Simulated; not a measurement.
# O_i (6-fold void) in ZrO2 (P2_1/c), charge 0

Aim: the structure, spin and electronic states of O_i (6-fold void) in ZrO2 (P2_1/c) with charge 0. The model is a cell of 96 host atoms with 1 O put in.

Main program and level: unnamed code; plane-wave PAW DFT, r2SCAN; relaxation and single points of a defect supercell.

## 1. The starting structure

The cell holds 97 atoms: 32 Zr and 65 O. Its edges and angles: a = 10.304 Å, b = 10.454 Å, c = 10.658 Å, α = 90.0°, β = 99.4°, γ = 90.0°. It derives from ZrO2 (space group P2_1/c). Nearest the centre at fractional (0.435, 0.018, 0.234): O97 at 0.00 Å, Zr25 at 2.03 Å, O54 at 2.03 Å, O36 at 2.03 Å, O9 at 2.03 Å, O35 at 2.17 Å, O53 at 2.21 Å, O32 at 2.62 Å.

Screening for the image-charge correction: ε∞ = principal values (4.99, 5.46, 5.48), ε0 = principal values (17.55, 22.75, 24.92), computed on the host (DFPT, PBEsol, on the r2SCAN cell), and a cell off the functional's own equilibrium shifts the ionic part.

The cell's shortest repeat is 10.3 Å.

The run is spin-polarised, with the moment locked to 2 μB.

## 2. Geometry, r2SCAN

Each atom starts 0.05 Å or so off its site in a random direction. Forces are taken at one point at (¼, ¼, ¼). The moment is locked at 2 μB to get this spin state; other moments, where tried, are runs of their own.

Contents of q0_M2.relax/input.yaml:

```yaml
crystal:
  lattice:
    - [10.30448712, 0.0, 0.00352834]
    - [0.0, 10.45403705, 0.0]
    - [-1.74354127, 0.0, 10.51483505]
  atoms:
    - { symbol: Zr, position: [0.36192815, 0.47894413, 0.39512011] }
    - { symbol: Zr, position: [0.36192815, 0.27105587, 0.14512011] }
    - { symbol: Zr, position: [0.13807185, 0.22894413, 0.35487989] }
    - { symbol: Zr, position: [0.13807185, 0.02105587, 0.10487989] }
    - { symbol: O, position: [0.0346024, 0.08315554, 0.42201239] }
    - { symbol: O, position: [0.0346024, 0.16684446, 0.17201239] }
    - { symbol: O, position: [0.27519842, 0.12868602, 0.01104655] }
    - { symbol: O, position: [0.22480158, 0.37868602, 0.23895345] }
    - { symbol: O, position: [0.27519842, 0.12131398, 0.26104655] }
[... 1 atom line left out ...]
    - { symbol: O, position: [0.4653976, 0.33315554, 0.32798761] }
    - { symbol: O, position: [0.4653976, 0.41684446, 0.07798761] }
[... 4 atom lines left out ...]
    - { symbol: O, position: [0.0346024, 0.08315554, 0.92201239] }
[... 1 atom line left out ...]
    - { symbol: O, position: [0.27519842, 0.12868602, 0.51104655] }
[... 2 atom lines left out ...]
    - { symbol: O, position: [0.22480158, 0.37131398, 0.98895345] }
[... 2 atom lines left out ...]
    - { symbol: Zr, position: [0.36192815, 0.97894413, 0.39512011] }
    - { symbol: Zr, position: [0.36192815, 0.77105587, 0.14512011] }
    - { symbol: Zr, position: [0.13807185, 0.72894413, 0.35487989] }
[... 3 atom lines left out ...]
    - { symbol: O, position: [0.27519842, 0.62868602, 0.01104655] }
    - { symbol: O, position: [0.22480158, 0.87868602, 0.23895345] }
    - { symbol: O, position: [0.27519842, 0.62131398, 0.26104655] }
    - { symbol: O, position: [0.22480158, 0.87131398, 0.48895345] }
    - { symbol: O, position: [0.4653976, 0.83315554, 0.32798761] }
    - { symbol: O, position: [0.4653976, 0.91684446, 0.07798761] }
    - { symbol: Zr, position: [0.36192815, 0.97894413, 0.89512011] }
[... 8 atom lines left out ...]
    - { symbol: O, position: [0.22480158, 0.87131398, 0.98895345] }
    - { symbol: O, position: [0.4653976, 0.83315554, 0.82798761] }
    - { symbol: O, position: [0.4653976, 0.91684446, 0.57798761] }
[... 2 atom lines left out ...]
    - { symbol: Zr, position: [0.63807185, 0.22894413, 0.35487989] }
    - { symbol: Zr, position: [0.63807185, 0.02105587, 0.10487989] }
    - { symbol: O, position: [0.5346024, 0.08315554, 0.42201239] }
    - { symbol: O, position: [0.5346024, 0.16684446, 0.17201239] }
    - { symbol: O, position: [0.77519842, 0.12868602, 0.01104655] }
    - { symbol: O, position: [0.72480158, 0.37868602, 0.23895345] }
    - { symbol: O, position: [0.77519842, 0.12131398, 0.26104655] }
[... 6 atom lines left out ...]
    - { symbol: Zr, position: [0.63807185, 0.02105587, 0.60487989] }
    - { symbol: O, position: [0.5346024, 0.08315554, 0.92201239] }
    - { symbol: O, position: [0.5346024, 0.16684446, 0.67201239] }
    - { symbol: O, position: [0.77519842, 0.12868602, 0.51104655] }
[... 5 atom lines left out ...]
    - { symbol: Zr, position: [0.86192815, 0.97894413, 0.39512011] }
[... 1 atom line left out ...]
    - { symbol: Zr, position: [0.63807185, 0.72894413, 0.35487989] }
[... 2 atom lines left out ...]
    - { symbol: O, position: [0.5346024, 0.66684446, 0.17201239] }
[... 1 atom line left out ...]
    - { symbol: O, position: [0.72480158, 0.87868602, 0.23895345] }
[... 1 atom line left out ...]
    - { symbol: O, position: [0.72480158, 0.87131398, 0.48895345] }
[... 1 atom line left out ...]
    - { symbol: O, position: [0.9653976, 0.91684446, 0.07798761] }
[... 9 atom lines left out ...]
    - { symbol: O, position: [0.72480158, 0.87131398, 0.98895345] }
[... 2 atom lines left out ...]
    - { symbol: O, position: [0.435378, 0.017799, 0.233722] }
  host:
    repeats: [2, 2, 2]
    atoms:
      - { symbol: Zr, position: [0.7238563, 0.95788826, 0.79024022] }
      - { symbol: Zr, position: [0.7238563, 0.54211174, 0.29024022] }
      # ... 10 more atoms of the perfect host
basis:
  ecutwfc: 500
  xc_grid: 2
hamiltonian:
  xc: r2scan
  pseudopotentials: { kind: paw, paw: { folder: soft_1 } }
kpoints:
  mp_grid: { grid: [1, 1, 1], shift: [0.25, 0.25, 0.25] }
magnetization:
  spin_polarized: true
  initial_magnetization: 2
  spin_locking: { lock_magnetization: hard }
scf:
  occupations: { method: fixed }
  max_iter: 80
output:
  forces: true
  charged_corrections:
    epsilon: [[5.41, 0.0, 0.17], [0.0, 5.46, 0.0], [0.17, 0.0, 5.06]]
    static_epsilon: [[24.57, 0.0, 1.56], [0.0, 22.75, 0.0], [1.56, 0.0, 17.9]]
    defect_position: [0.435378, 0.017799, 0.233722]
relax:
  f_tol: 0.02
  max_steps: 80
  random_displacement: { amplitude: 0.05, seed: 7795 }
checkpoint:
  write: "../q0_M2.relax.run"
  compress: false
  write_wavefunctions: true
  write_every: 100000
```

Run with:

```sh
dft run input.yaml --threads 6 --pin off --max-ram 37683MiB --backend cuda --events-out ev --progress --plain --runs-dir out
```

Numbers of over 12 decimals in the logs are rounded to 6 here.

Log:

```text
[... repeated set-up lines and file paths are left out, and long positions are rounded to six places ...]
Warning: This run holds its total moment fixed (magnetization.spin_locking.lock_magnetization: hard) and mixes its density by anderson or broyden (scf.mixing.algorithm, typed or taken by auto). [...]
Engine: dft, x86_64-unknown-linux-gnu
Pseudopotentials: kind: paw
Pseudopotential: Zr, paw, valence charge 12, recommended cutoff 500 eV (meta_gga), soft_1/Zr.paw
Pseudopotential: O, paw, valence charge 6, recommended cutoff 500 eV (meta_gga), soft_1/O.paw
Functional definition: r2SCAN
  parameter k0 = 0.174
  parameter k1 = 0.065
  parameter a1 = 4.9479
  exchange = r2scan_x(k0 = k0, k1 = k1, a1 = a1)
  correlation = r2scan_c
device memory: the entry about to start is reckoned to put 9.9 GiB on a device that reports 78.6 GiB free
GPU FFT provider: cuFFT
GPU libraries: cuBLAS 13.8.2, cuFFT 12.4.0, cuSOLVER 12.3.4
Crystal: 97 atoms, lattice volume = 1132.759 Å³
Basis set: ecut = 500 eV, 28759 PW (Γ), exchange–correlation on 160×160×160 points (8 copies of the dense FFT grid, shifted against one another)
Bands: 485, of which v1, the nominal top of the filled ones, is band 387 counted from 1 (386 counted from 0)
Symmetry: 1 space group operations
k-points: 1
Non-local potential: Zr, projectors of the file, l = 0: 3, l = 1: 2, l = 2: 2, l = 3: 1
Non-local potential: O, projectors of the file, l = 0: 2, l = 1: 2, l = 2: 1
PAW form: soft (Blöchl's): semilocal exchange-correlation on the pseudo side does not see the compensation charge
PAW frozen core: Zr, regenerated for the run's functional (the file was generated under x = pbe(κ = 0.804, μ = 0.219515), c = pbe(β = 0.066725))
PAW frozen core: O, regenerated for the run's functional (the file was generated under x = pbe(κ = 0.804, μ = 0.219515), c = pbe(β = 0.066725))
PAW one-centre angular grid: Zr, 590 points (default); XC on 160 Gauss nodes
PAW one-centre angular grid: O, 302 points (default); XC on 160 Gauss nodes
Initial density: superposition of atomic densities (chi_scale 0.1, normalization cell, long waves kept (reshape's long-wave potential 0.23 eV rms))
Starting moments: Σ|m| = 2 μB on 97 of 97 sites
Initial wavefunctions: pseudopotential atomic-orbital guess
GPU buffer pool allocated for 512000 grid points (all kernels)
GPU transforms: local potential: pruned to the plane-wave sphere, on 75×80×80; band sums: pruned to the plane-wave sphere, on 80×80×80
Functional: x = r2scan, c = r2scan; τ floored in thin density (d = 2e-4 eV/Å³)
SCF iter   1: F=—  HF=-171381.115973 eV  |F-HF|=—  |Δ(HF+E_count)|=         —  Δρ=4.09e-2 (↑3.11e-2 ↓4.09e-2)  dr2=6.18e1  dr2_τ=2.35e0  dr2_m=1.56e0  M=2.000 μB ∫|m|=2.111 μB  β_m=1.20  ethr=3.10e-3  ⟨swp⟩=5.0  Hψ=2675  notcnv=0  defer=188
preconditioner: auto → Resta (q_TF=auto, 2.561 Å⁻¹)  ε∞=5.1  [insulator: Δε(μ)=0.223 eV  Ē_g=12.340 eV  n_scr=316 (ndim 8)  ℏωp=25.1 eV  f_vac=0.000  ε∞_Penn≈5.1]
spin=Collinear: Resta preconditioning applied to the charge; magnetization (m = ρ↑ − ρ↓) channel mixes plain (no charge-response kernel on spin).
SCF iter   2: F=—  HF=-171379.894997 eV  |F-HF|=—  |Δ(HF+E_count)|=    1.22e0  Δρ=2.25e-2 (↑2.25e-2 ↓2.24e-2)  dr2=2.23e1  dr2_τ=3.10e-1  dr2_m=6.08e-2  M=2.000 μB ∫|m|=2.262 μB  β_m=1.20  ethr=3.10e-3  ⟨swp⟩=3.5  Hψ=1507  notcnv=0  defer=186  κ⁻¹=1.0e0(r=1)
SCF iter   3: F=—  HF=-171382.525710 eV  |F-HF|=—  |Δ(HF+E_count)|=    2.63e0  Δρ=1.46e-2 (↑1.44e-2 ↓1.46e-2)  dr2=7.59e0  dr2_τ=1.17e-1  dr2_m=1.91e-2  M=2.000 μB ∫|m|=2.264 μB  β_m=1.20  ethr=2.88e-3  ⟨swp⟩=2.5  Hψ=1496  notcnv=0  defer=191  κ⁻¹=9.0e-2(r=2)
SCF iter   4: F=—  HF=-171383.700878 eV  |F-HF|=—  |Δ(HF+E_count)|=    1.18e0  Δρ=6.72e-3 (↑6.66e-3 ↓6.72e-3)  dr2=1.62e0  dr2_τ=2.45e-2  dr2_m=3.90e-3  M=2.000 μB ∫|m|=2.218 μB  β_m=1.20  ethr=9.81e-4  ⟨swp⟩=2.5  Hψ=1562  notcnv=0  defer=190  κ⁻¹=2.2e-2(r=3)
SCF iter   5: F=—  HF=-171383.702687 eV  |F-HF|=—  |Δ(HF+E_count)|=   1.81e-3  Δρ=2.41e-3 (↑2.22e-3 ↓2.41e-3)  dr2=1.92e-1  dr2_τ=4.16e-3  dr2_m=3.46e-3  M=2.000 μB ∫|m|=2.233 μB  β_m=1.20  ethr=2.09e-4  ⟨swp⟩=3.0  Hψ=1245  notcnv=0  defer=192  κ⁻¹=3.1e-3(r=4)
SCF iter   6: F=—  HF=-171383.737610 eV  |F-HF|=—  |Δ(HF+E_count)|=   3.49e-2  Δρ=1.51e-3 (↑1.51e-3 ↓1.51e-3)  dr2=7.07e-2  dr2_τ=1.49e-3  dr2_m=1.70e-3  M=2.000 μB ∫|m|=2.230 μB  β_m=1.20  ethr=2.48e-5  ⟨swp⟩=2.5  Hψ=1307  notcnv=0  defer=192  κ⁻¹=1.2e-3(r=5)
SCF iter   7: F=—  HF=-171383.764195 eV  |F-HF|=—  |Δ(HF+E_count)|=   2.66e-2  Δρ=1.01e-3 (↑8.17e-4 ↓1.01e-3)  dr2=2.82e-2  dr2_τ=4.59e-4  dr2_m=6.45e-4  M=2.000 μB ∫|m|=2.222 μB  β_m=1.20  ethr=9.14e-6  ⟨swp⟩=2.5  Hψ=1432  notcnv=0  defer=192  κ⁻¹=3.0e-4(r=6)
SCF iter   8: F=—  HF=-171383.769198 eV  |F-HF|=—  |Δ(HF+E_count)|=   5.00e-3  Δρ=5.96e-4 (↑5.16e-4 ↓5.96e-4)  dr2=9.45e-3  dr2_τ=1.35e-4  dr2_m=1.48e-4  M=2.000 μB ∫|m|=2.223 μB  β_m=1.20  ethr=3.64e-6  ⟨swp⟩=2.5  Hψ=1305  notcnv=0  defer=192  κ⁻¹=1.7e-4(r=7)
SCF iter   9: F=—  HF=-171383.772811 eV  |F-HF|=—  |Δ(HF+E_count)|=   3.61e-3  Δρ=3.10e-4 (↑2.64e-4 ↓3.10e-4)  dr2=2.04e-3  dr2_τ=3.03e-5  dr2_m=1.95e-5  M=2.000 μB ∫|m|=2.221 μB  β_m=1.20  ethr=1.22e-6  ⟨swp⟩=2.5  Hψ=1401  notcnv=0  defer=192  κ⁻¹=2.1e-5(r=8)
SCF iter  10: F=—  HF=-171383.773335 eV  |F-HF|=—  |Δ(HF+E_count)|=   5.24e-4  Δρ=2.03e-4 (↑1.62e-4 ↓2.03e-4)  dr2=8.24e-4  dr2_τ=1.25e-5  dr2_m=1.06e-5  M=2.000 μB ∫|m|=2.220 μB  β_m=1.20  ethr=2.64e-7  ⟨swp⟩=2.0  Hψ=1238  notcnv=0  defer=192  κ⁻¹=2.3e-5(r=8)
SCF iter  11: F=—  HF=-171383.773684 eV  |F-HF|=—  |Δ(HF+E_count)|=   3.49e-4  Δρ=7.59e-5 (↑5.85e-5 ↓7.59e-5)  dr2=1.14e-4  dr2_τ=1.32e-6  dr2_m=2.46e-6  M=2.000 μB ∫|m|=2.221 μB  β_m=1.20  ethr=1.06e-7  ⟨swp⟩=3.0  Hψ=1441  notcnv=0  defer=192  κ⁻¹=7.4e-6(r=8)
SCF iter  12: F=—  HF=-171383.773713 eV  |F-HF|=—  |Δ(HF+E_count)|=   2.85e-5  Δρ=4.15e-5 (↑3.42e-5 ↓4.15e-5)  dr2=3.86e-5  dr2_τ=4.79e-7  dr2_m=5.72e-7  M=2.000 μB ∫|m|=2.221 μB  β_m=1.20  ethr=1.47e-8  ⟨swp⟩=2.5  Hψ=1303  notcnv=0  defer=192  κ⁻¹=1.1e-5(r=8)
SCF iter  13: F=-171383.773727 eV  HF=-171383.773725 eV  |F-HF|=2.48e-6  |Δ(HF+E_count)|=   1.18e-5  Δρ=2.06e-5 (↑1.65e-5 ↓2.06e-5)  dr2=9.60e-6  dr2_τ=1.84e-7  dr2_m=1.74e-7  M=2.000 μB ∫|m|=2.221 μB  ethr=1.29e-9  ⟨swp⟩=2.0  Hψ=3246  notcnv=0
SCF 1 converged in 13 iterations: F = -171383.773727 eV  dr2 = 9.60e-6
  greatest PAW one-centre occupation: 1.005 electrons in one spin orbital (limit 2), on the Zr atom at site 24 (counted from 0), in its partial waves of l = 0
[...]
relax step   6: F+E_penalty+E_count = -171387.77594786 eV  Δ(F+E_penalty+E_count) = -2.503e-2 eV  max|allowed force component| = 7.575e-2 eV/Å  Δτ_max = 0.0790 Å  (12 SCF iters, accepted)
relax step   7: F+E_penalty+E_count = -171387.78139622 eV  Δ(F+E_penalty+E_count) = -5.448e-3 eV  max|allowed force component| = 2.764e-2 eV/Å  Δτ_max = 0.0922 Å  (11 SCF iters, accepted)
SCF iter   1: F=—  HF=-171387.775999 eV  |F-HF|=—  |Δ(HF+E_count)|=         —  Δρ=4.20e-4 (↑2.70e-4 ↓4.20e-4)  dr2=1.05e-3  dr2_τ=3.82e-3  dr2_m=9.29e-4  M=2.000 μB ∫|m|=2.338 μB  β_m=1.20  ethr=3.07e-6  ⟨swp⟩=4.5  Hψ=1843  notcnv=0  defer=192
SCF iter   2: F=—  HF=-171387.780461 eV  |F-HF|=—  |Δ(HF+E_count)|=   4.46e-3  Δρ=1.29e-4 (↑1.29e-4 ↓1.23e-4)  dr2=4.16e-4  dr2_τ=8.40e-6  dr2_m=9.56e-6  M=2.000 μB ∫|m|=2.337 μB  β_m=1.20  ethr=1.36e-7  ⟨swp⟩=3.0  Hψ=2007  notcnv=0  defer=192  κ⁻¹=1.0e0(r=1)
SCF iter   3: F=—  HF=-171387.780491 eV  |F-HF|=—  |Δ(HF+E_count)|=   3.01e-5  Δρ=8.76e-5 (↑8.41e-5 ↓8.76e-5)  dr2=1.74e-4  dr2_τ=3.67e-6  dr2_m=6.60e-7  M=2.000 μB ∫|m|=2.336 μB  β_m=1.20  ethr=5.37e-8  ⟨swp⟩=2.0  Hψ=1269  notcnv=0  defer=187  κ⁻¹=2.0e-2(r=2)
SCF iter   4: F=—  HF=-171387.780514 eV  |F-HF|=—  |Δ(HF+E_count)|=   2.34e-5  Δρ=4.69e-5 (↑4.69e-5 ↓4.44e-5)  dr2=4.84e-5  dr2_τ=1.02e-6  dr2_m=3.43e-7  M=2.000 μB ∫|m|=2.336 μB  β_m=1.20  ethr=2.24e-8  ⟨swp⟩=2.0  Hψ=1269  notcnv=0  defer=187  κ⁻¹=4.4e-3(r=3)
SCF iter   5: F=—  HF=-171387.781920 eV  |F-HF|=—  |Δ(HF+E_count)|=   1.41e-3  Δρ=1.60e-5 (↑1.37e-5 ↓1.60e-5)  dr2=6.84e-6  dr2_τ=1.54e-7  dr2_m=2.13e-7  M=2.000 μB ∫|m|=2.336 μB  β_m=1.20  ethr=6.25e-9  ⟨swp⟩=2.0  Hψ=1300  notcnv=0  defer=187  κ⁻¹=7.9e-4(r=4)
SCF iter   6: F=—  HF=-171387.781921 eV  |F-HF|=—  |Δ(HF+E_count)|=   1.12e-6  Δρ=8.46e-6 (↑8.46e-6 ↓8.43e-6)  dr2=1.99e-6  dr2_τ=4.13e-8  dr2_m=1.92e-8  M=2.000 μB ∫|m|=2.336 μB  β_m=1.20  ethr=8.84e-10  ⟨swp⟩=2.0  Hψ=1269  notcnv=0  defer=187  κ⁻¹=3.5e-4(r=5)
SCF iter   7: F=—  HF=-171387.781922 eV  |F-HF|=—  |Δ(HF+E_count)|=   6.29e-7  Δρ=5.62e-6 (↑5.04e-6 ↓5.62e-6)  dr2=6.66e-7  dr2_τ=1.54e-8  dr2_m=1.12e-8  M=2.000 μB ∫|m|=2.336 μB  β_m=1.20  ethr=2.57e-10  ⟨swp⟩=2.0  Hψ=1269  notcnv=0  defer=187  κ⁻¹=4.2e-5(r=6)
SCF iter   8: F=-171387.781922 eV  HF=-171387.781922 eV  |F-HF|=7.24e-8  |Δ(HF+E_count)|=   1.88e-7  Δρ=2.43e-6 (↑2.20e-6 ↓2.43e-6)  dr2=9.85e-8  dr2_τ=4.00e-9  dr2_m=3.40e-9  M=2.000 μB ∫|m|=2.336 μB  ethr=1.29e-11  ⟨swp⟩=2.0  Hψ=2909  notcnv=0
SCF 8 converged in 8 iterations: F = -171387.781922 eV  dr2 = 9.85e-8
relax step   8: F+E_penalty+E_count = -171387.78192204 eV  Δ(F+E_penalty+E_count) = -5.258e-4 eV  max|allowed force component| = 1.066e-2 eV/Å  Δτ_max = 0.0124 Å  (8 SCF iters, accepted)
NSCF: frozen V_eff on 1 k-points
the band table was solved once a step of the walk had ended and its energy, with any forces and stress, was formed, with the checks that follow a solve (4959 applications of the Hamiltonian). They found nothing against the state; [...]
iter 1 solved again at ethr=1.27e-11 eV; its pass at ethr=3.10e-3 eV (dr2=9.85e-8 eV) is discarded
SCF iter   1: F=—  HF=-171387.781922 eV  |F-HF|=—  |Δ(HF+E_count)|=         —  Δρ=2.43e-6 (↑2.20e-6 ↓2.43e-6)  dr2=9.85e-8  dr2_τ=4.00e-9  dr2_m=3.41e-9  M=2.000 μB ∫|m|=2.336 μB  β_m=1.20  ethr=1.27e-11  ⟨swp⟩=2.0  Hψ=3456  notcnv=0
SCF iter   2: F=-171387.781922 eV  HF=-171387.781922 eV  |F-HF|=4.27e-8  |Δ(HF+E_count)|=   3.88e-8  Δρ=1.65e-6 (↑1.64e-6 ↓1.65e-6)  dr2=5.71e-8  dr2_τ=1.49e-9  dr2_m=1.13e-10  M=2.000 μB ∫|m|=2.336 μB  ethr=1.27e-11  ⟨swp⟩=3.0  Hψ=2206  notcnv=0
SCF 9 converged in 2 iterations: F = -171387.781922 eV  dr2 = 5.71e-8
NSCF: frozen V_eff on 1 k-points
the band table was solved once a step of the walk had ended and its energy, with any forces and stress, was formed, with the checks that follow a solve (3560 applications of the Hamiltonian). They found nothing against the state; [...]
SCF converged after 2 iterations
Stability not checked: this state was not tested for a lower state beside it, because the mixer in use, unlike msr1, does not test its closes by its own steps (another_mixer; see scf.mixing.algorithm and scf.lower_state_search)
Magnetization: 2.0000 μB (388.0000 up, 386.0000 down)
Absolute magnetization: 2.3377 μB (∫|ρ↑−ρ↓|, with the PAW one-centre terms)
Spin contamination: 0.0189 ħ² per cell (⟨S²⟩ above its minimum at these occupations)
Per-site moments (μB) at R_I (Å): [(-8.841623456453488e-5, 0.844957), (-0.0019888, 0.850351), (-0.000226553, 0.847269), [... 94 left out ...]
Free energy (F): -171387.781922 eV
Harris-Foulkes:  -171387.781922 eV  (|F-HF|=4.27e-8)
Internal energy: -171387.781922 eV  (E = F + TS)
E sigma→0 (E₀):  -171387.781922 eV
Fermi energy:    10.077763 (↑ 10.077763, ↓ 10.028667) eV
--- Per-component energies (eV) ---
  E_band       = -3584.001316
  E_kinetic    = 21207.732595
  E_local      = -39832.470383  (includes V_loc(G=0)·N_el)
  E_nonlocal   = 5650.142526
  E_hartree    = 13875.833278
  E_xc         = -9457.505371
  E_vxc        = -13216.000266  (∫ρ·V_xc dr)
  E_paw        = -106082.836652  (= ΣΔE_a)
  E_vpaw       = -5952.527099  (= ΣTr[D̂ρ^β])
  E_aug_tail   = 0.017313  (compensation charges beyond the density's cutoff)
  E_vtau       = 807.437985  (kinetic-family band-sum trace: ∫τ·v_τ [+ j·A + Jᵃ·Aᵃ] dr)
  E_ewald      = -56741.347316
  E_core_change = -7.347912  (= ΣΔE_core)
  E_smearing   = -0.000000  (= −TS)
  E_closure    = 0.000000  (closes the sum)
  Σ components = -171387.781922   (vs F -171387.781922, Δ=0.00e0)
--- Forces (eV/Å), atoms counted from 1 ---
  atom   1  Zr     0.00015328     0.00113409     0.00128601
  atom   2  Zr    -0.00090528    -0.00083302    -0.00256307
  [... 6 atoms left out ...]
  atom   9  O      0.00083680     0.00110807    -0.00348434
  [... 15 atoms left out ...]
  atom  25  Zr     0.00365420     0.00346453     0.00085119
  atom  26  Zr     0.00213028     0.01060391    -0.00686575
  [... 5 atoms left out ...]
  atom  32  O      0.00234691    -0.00216611     0.00223232
  [... 2 atoms left out ...]
  atom  35  O      0.00049146    -0.00359887     0.00091922
  atom  36  O     -0.00244109    -0.00487700    -0.00608104
  [... 15 atoms left out ...]
  atom  52  Zr    -0.00281915    -0.00025783     0.00105846
  atom  53  O     -0.00028464     0.00380261     0.00580442
  atom  54  O     -0.00111655     0.00148943    -0.00314763
  [... 42 atoms left out ...]
  atom  97  O     -0.00085963     0.00232319     0.00431597
  max |Σ_I F_I| component: 2.05e-3 eV/Å
--- Band table (eV) ---
  k-point 0 ↑: bands = ["-38.9682", "-38.9630", "-38.9212", "-38.9154", [... 477 left out ...] "17.5659", "17.6078", "17.6306", "17.6854"]
  k-point 0 ↓: bands = ["-38.9760", "-38.9703", "-38.9336", "-38.9314", [... 477 left out ...] "17.5720", "17.6145", "17.6455", "17.6908"]
--- Relaxed structure (8 steps of the walk, 7 accepted, 0 SCFs on fresh bases) ---
  F+E_penalty+E_count = -171387.78192204 eV   max|allowed force component| = 1.066e-2 eV/Å
  atoms:
    - { symbol: Zr, position: [0.361788, 0.478859, 0.394929] }
    - { symbol: Zr, position: [0.359547, 0.273692, 0.143314] }
    [... 6 atoms left out ...]
    - { symbol: O, position: [0.270166, 0.125681, 0.260756] }
    [... 15 atoms left out ...]
    - { symbol: Zr, position: [0.364289, 0.982796, 0.392553] }
    - { symbol: Zr, position: [0.359607, 0.766348, 0.144984] }
    [... 5 atoms left out ...]
    - { symbol: O, position: [0.226816, 0.879972, 0.236730] }
    [... 2 atoms left out ...]
    - { symbol: O, position: [0.458080, 0.815266, 0.339456] }
    - { symbol: O, position: [0.469545, 0.900512, 0.064606] }
    [... 15 atoms left out ...]
    - { symbol: Zr, position: [0.634898, 0.018040, 0.107044] }
    - { symbol: O, position: [0.529869, 0.099866, 0.434657] }
    - { symbol: O, position: [0.541137, 0.185473, 0.160330] }
    [... 42 atoms left out ...]
    - { symbol: O, position: [0.499181, 6.654757513728337e-6, 0.249332] }
```

The job ended after 28 s (1 × NVIDIA H100 80GB HBM3 with 6 threads of AMD EPYC 7R13 (Zen 3), shared host; peak memory 3.2 GiB).

The steps of the relaxation:

```tsv
step	energy less that of the first step (eV)	largest force component (eV/Å)
1	0.0000	2.6676
2	-2.8769	2.0939
3	-3.6004	1.3003
4	-3.9772	0.2730
5	-3.9125	0.5860
6	-4.0022	0.0758
7	-4.0077	0.0276
8	-4.0082	0.0107
```

Relaxation step 5 was tried and not accepted.

The atoms that moved most (Å, from the sites as typed, ahead of the random displacement, the mean shift of all atoms taken out):

```tsv
atom	dx	dy	dz	length
O97	0.628	-0.188	0.164	0.676
O35	-0.098	-0.189	0.121	0.245
O54	0.085	0.192	-0.123	0.244
O36	0.063	-0.173	-0.141	0.232
O53	-0.073	0.172	0.133	0.230
O12	-0.042	0.059	0.004	0.073
O9	-0.054	0.043	-0.003	0.069
O77	0.029	-0.055	-0.007	0.063
```

The largest force component ends at 0.0107 eV/Å, within the tolerance of 0.02 eV/Å. The energy fell by 4.01 eV, counted from the randomly displaced start.

Neighbours of O97 at the end:

```tsv
atom	distance (Å)
O36	2.203
O53	2.211
O35	2.228
O54	2.232
Zr52	2.232
Zr25	2.233
O9	2.721
O80	2.722
```

[end of part 1 of 2]

[Logs are printed without paths, hosts, clocks, repeated set-up lines and the standing remarks that a program may print on its own settings, such as how far it seeks lower states.]

[Hosts, paths, dates, database ids (printed as entryN), source tags and the programs' standing remarks are cut or masked in the printed files.]

[A defect's name tells the site on which it was built; relaxed atoms can leave that site.]

[For some hosts the program warned that the k-mesh of the response run may be too coarse for force constants and the static dielectric constant; such warnings are not shown here.]
